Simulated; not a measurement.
# From HSE06 to G0W0: Al2O3 (Corundum)

How far does one-shot GW move the HSE06 gap of Al2O3 (Corundum)?

Main program and level: unnamed code; HSE06, then G0W0 on it, plane waves, PAW.

**The experiments to reproduce.**

- Gap 8.7 eV: optical band gap of host from absorption; optical absorption, quoted from earlier work; bulk crystal (high-purity reference sample) (quoted in “Multi-petahertz electron interference in Cr:Al2O3 solid-state material”, 2018, pmc:5906618).

This is a report of a sequence of runs, with most program output left out.

In doubt: masses and optical values from hybrid runs of this build are listed as unsure (step 3), which bears on the screening that GW takes from such a start.

**1. The structure**

The structure is trigonal, space group R-3c (No. 167). Conventional cell: a = 4.760 Å, b = 4.760 Å, c = 12.996 Å, α = 90.00°, β = 90.00°, γ = 120.00°. Nearest to Al lie 6 O at 1.85 to 1.97 Å. O has 4 Al at 1.85 to 1.97 Å nearest. Farther neighbours and most contacts between anions are not listed.

The cell and positions come from the Crystallography Open Database and are kept as given unless a step says otherwise.

**2. HSE06 levels on the mesh and at the corners of the zone**

The screened hybrid is the usual rung above semilocal functionals: a quarter of exact exchange, cut off beyond a few ångström.

This step: DFT, HSE06, plane waves, PAW; PAW set soft_1.

Input file input.yaml:

```yaml
crystal:
  lattice:
    - [2.38025, 1.3742379782, 4.3318666667]
    - [-2.38025, 1.3742379782, 4.3318666667]
    - [0.0, -2.7484759565, 4.3318666667]
  atoms:
    - { symbol: Al, position: [0.35216, 0.35216, 0.35216] }
    - { symbol: Al, position: [0.14784, 0.14784, 0.14784] }
    - { symbol: Al, position: [0.64784, 0.64784, 0.64784] }
    - { symbol: Al, position: [0.85216, 0.85216, 0.85216] }
    - { symbol: O, position: [0.55668, 0.94332, 0.25] }
    - { symbol: O, position: [0.25, 0.55668, 0.94332] }
    - { symbol: O, position: [0.94332, 0.25, 0.55668] }
    - { symbol: O, position: [0.44332, 0.05668, 0.75] }
    - { symbol: O, position: [0.75, 0.44332, 0.05668] }
    - { symbol: O, position: [0.05668, 0.75, 0.44332] }
kpoints:
  mp_grid: { grid: [4, 4, 4] }
  band_path:
    path:
      - [0.0, 0.0, 0.0]
      - [0.5, 0.5, 0.5]
      - [0.76623952, 0.23376048, 0.5]
      - [0.5, -0.23376048, 0.23376048]
      - [0.5, 0.0, 0.0]
      - [0.36688024, -0.36688024, 0.0]
      - [0.63311976, 0.0, 0.36688024]
      - [0.5, 0.0, 0.5]
    npoints: 1
hamiltonian:
  xc: hse06
  pseudopotentials: { kind: paw, paw: { folder: soft_1 } }
scf:
  occupations: { method: fixed }
  n_extra_bands: 7
output:
  eigenvalues: true
```

The run is started by

```bash
$ dft run input.yaml --threads 4 --pin off --max-ram 138240MiB --backend cuda --events-out ev --progress --plain --runs-dir out --devices 1 --max-vram 26GiB
```

Wall time 18 s (1 × NVIDIA H100 80GB HBM3 (shared by 3 runs) with 4 threads of AMD EPYC 7R13 (Zen 3), shared host); peak memory 1.3 GiB.

This step gave:

```
gap                     : 8.083 eV
valence top at          : Γ
conduction bottom at    : Γ
least direct gap        : 8.083 eV
exact-exchange fraction : 0.25
```

The gap is direct, at Γ.

**3. The quasiparticle correction**

G0W0 replaces the xc potential by the self-energy, built once from these orbitals. Only a window of levels is corrected, while the sums run over the empty bands that the input names. This step takes hard PAW files.

This step: G0W0 on HSE06, plane waves, PAW.

Edit input.yaml of step 2 so:

```diff
@@ -18,20 +18,12 @@
   mp_grid: { grid: [4, 4, 4] }
-  band_path:
-    path:
-      - [0.0, 0.0, 0.0]
-      - [0.5, 0.5, 0.5]
-      - [0.76623952, 0.23376048, 0.5]
-      - [0.5, -0.23376048, 0.23376048]
-      - [0.5, 0.0, 0.0]
-      - [0.36688024, -0.36688024, 0.0]
-      - [0.63311976, 0.0, 0.36688024]
-      - [0.5, 0.0, 0.5]
-    npoints: 1
 hamiltonian:
   xc: hse06
-  pseudopotentials: { kind: paw, paw: { folder: soft_1 } }
+  pseudopotentials: { kind: paw, source: dft }
 scf:
   occupations: { method: fixed }
-  n_extra_bands: 7
-output:
-  eigenvalues: true
+gw:
+  n_empty_bands: 505
+  ecut_chi: 190.0
+  qp_bands: [v3, c3]
+  qp_kpoints: band_edges
+  screening: { model: contour_deformation }
```

It took 94 s on 1 × NVIDIA H100 80GB HBM3 (shared by 3 runs) with 4 threads; peak memory 3 GiB.

This step gave:

```yaml
bands_summed: 545
rpa_eps_infinity_on_this_mesh_eigenvalues: 2.721, 2.743, 2.743
plane_waves_in_the_screening_matrix: 507
q_points_in_the_mesh: 64
g0w0_gap_on_the_mesh: 9.736 eV
k_of_the_valence_top: 0, 0, 0
k_of_the_conduction_bottom: 0, 0, 0
starting_gap_on_the_mesh: 8.091 eV
z_at_the_valence_top: 0.8322
z_at_the_conduction_bottom: 0.8704
least_direct_g0w0_gap_on_the_computed_points: 9.736 eV
```

The gap on the mesh goes from 8.09 eV to 9.74 eV, a correction of +1.64 eV. Between the two edge states, bare exchange in place of the xc potential would open the gap by 9.12 eV, and correlation takes back 7.48 eV.

Limits: finite bands, cutoff and mesh. v1 is the top filled band, c1 the lowest empty one. The levels before and after the correction (eV, zero at the valence-band top of each column):

```csv
,conduction bottom,valence top
HSE06,8.09,0.00
G0W0,9.74,0.00
```

```csv
,level,occupation,energy (eV)
HSE06,Γ v3-v2,2,-0.060
HSE06,Γ v1,2,0.000
HSE06,Γ c1,0,8.091
HSE06,Γ c2,0,11.054
HSE06,Γ c3,0,12.861
G0W0,Γ v3-v2,2,-0.070
G0W0,Γ v1,2,0.000
G0W0,Γ c1,0,9.736
G0W0,Γ c2,0,12.622
G0W0,Γ c3,0,14.682
```

Mean over the mesh in bins of 0.25 1/Å. Static inverse dielectric function, diagonal against length of q+G:

```csv
length of q+G (Å⁻¹),"static inverse dielectric function, diagonal"
0.36,0.385
0.49,0.394
0.74,0.427
1.01,0.470
1.26,0.512
1.50,0.554
1.76,0.598
2.01,0.640
2.26,0.679
2.50,0.716
2.76,0.751
3.01,0.784
3.25,0.810
3.49,0.833
3.75,0.853
4.01,0.872
4.26,0.887
4.50,0.900
4.75,0.912
5.00,0.923
5.25,0.933
5.50,0.943
5.75,0.951
6.00,0.958
6.25,0.965
6.51,0.971
6.76,0.976
6.97,0.979
```

The parts of the quasiparticle energy at the two band edges (eV; QP = start + Σx + Σc − Vxc):

```csv
run,edge,start,Σx,Σc,Vxc,Z,QP
G0W0,valence top,8.06,-26.96,3.58,-22.65,0.83,7.33
G0W0,conduction bottom,16.15,-10.87,-3.90,-15.69,0.87,17.06
```

For a hybrid start, Vxc holds its share of exact exchange.

**4. Results**

| Quantity | Value |
| --- | --- |
| HSE06 gap | 8.08 eV, direct |
| G0W0 gap on the mesh | 9.74 eV, from k = Γ to k = Γ |
| GW settings | 4×4×4 mesh, 505 empty bands, screening to 190 eV, hard PAW files |
| known limits | not at the basis limit |

In words: G0W0 changes the gap by +1.64 eV, from 8.09 eV to 9.74 eV on the mesh: the valence edge shifts by −0.73 eV and the conduction edge by +0.91 eV on the run's own scale. Z is 0.83 and 0.87 at the edges, as usual for well-defined quasiparticles. The GW step took 94 s, about 5.2 times the 18 s of the HSE06 step. Bands and cutoff are finite, so the gap is not at the basis limit. The miss can reach some tenths of an eV and take either sign; the mesh is an error of its own. Against experiment, by G0W0@HSE06: the gap of 9.74 eV lies +1.04 eV from the measured 8.7 eV (optical, quoted 2018). An exciton line or allowed optical edge lies below the quasiparticle gap by the binding energy; a forbidden edge can push the onset above it. The calculation has static nuclei and no excitons; a measured gap holds zero-point and thermal motion, which mostly lowers it. A miss this large is more than these effects usually give: tightly bound excitons can cover part of it, absorption edges can read low, one-shot GW can overshoot, and the runs shown don't tell these apart.

[Paths, hosts, dates, memory and timing lines, banners, echoed tables and standing remarks are left out of the program output.]

[Logs are printed without paths, hosts, clocks, repeated set-up lines and the standing remarks that a program may print on its own settings, such as how far it seeks lower states.]

[Runs of the session that timed out or met a known fault of the program may be left out.]

[Cells called generated may have been cut or substituted from an entry of the Crystallography Open Database or the Materials Project.]

[Hosts, paths, dates, database ids (printed as entryN), source tags and the programs' standing remarks are cut or masked in the printed files.]
